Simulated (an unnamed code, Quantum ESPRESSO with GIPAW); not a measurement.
# C_Q, η_Q and the second-order shift of 39K in KPF6

A plane-wave PAW calculation (PBEsol, the unnamed code) gives this electric field gradient, in 10²¹ V/m² and Cartesian axes, at one K site of KPF6 (atom 1; KF12; site symmetry -3):

```
     -0.0898        0.0000        0.0000
      0.0000       -0.0898        0.0000
      0.0000        0.0000        0.1797
```

39K has spin 3/2, Q = 0.0603 barn and |γ|/2π = 1.9893 MHz/T. The cell is the R-3 form of a database entry, atoms relaxed, static and at 0 K. The PAW files were made for PBE.

**Task.** Find C_Q, η_Q and ν_Q, and the shift and width of the central transition under fast MAS at 9.4 T and 20 T.

1. The tensor is symmetric and traceless. Its eigenvalues, ordered by size, are V_xx = -0.0898, V_yy = -0.0898 and V_zz = 0.1797.

2. η_Q = (V_xx − V_yy)/V_zz = 0.000.

3. C_Q = eQV_zz/h. One unit of 10²¹ V/m² with one barn gives 24.18 MHz, so C_Q = 24.18 × 0.0603 × 0.1797 = 0.262 MHz. A spectrum shows its size, not its sign.

4. ν_Q = 3C_Q/[2I(2I−1)] = 0.131 MHz in size, and P_Q = |C_Q|√(1 + η²/3) = 0.262 MHz.

5. The resonances lie at ν0 = 18.70 and 39.79 MHz, so ν_Q/ν0 is 0.007 at most and second order holds. The centre of gravity moves by δ_Q = −(3/40)(P_Q/ν0)² F × 10⁶ ppm, with F = [I(I+1) − 3/4]/[I²(2I−1)²] = 0.3333: -4.91 ppm at 9.4 T and -1.08 ppm at 20 T.

6. Summing the second-order term over orientations gives a full width of 10.5 ppm (0.20 kHz) and 2.32 ppm (0.092 kHz). In ppm both fall as 1/B²: (9.4/20)² = 0.221. The spinning rate must pass the static width for this shape to show cleanly.

Cost of the run (unnamed code, SCF and fields at the nuclei, PBEsol, KPF6, 8 atoms, k-mesh 4×4×4, cutoff 420 eV): 1.3 s of wall time on 4 threads of Arm Neoverse V1, shared host.

[Banner, clock, file and message-heading lines were taken out of the pw.x and gipaw.x logs.]

[Logs are printed without paths, hosts, clocks, repeated set-up lines and the standing remarks that a program may print on its own settings, such as how far it seeks lower states.]

[Hosts, paths, dates, database ids (printed as entryN), source tags and the programs' standing remarks are cut or masked in the printed files.]

[This study's Quantum ESPRESSO runs used a patched development version (8.0dev).]
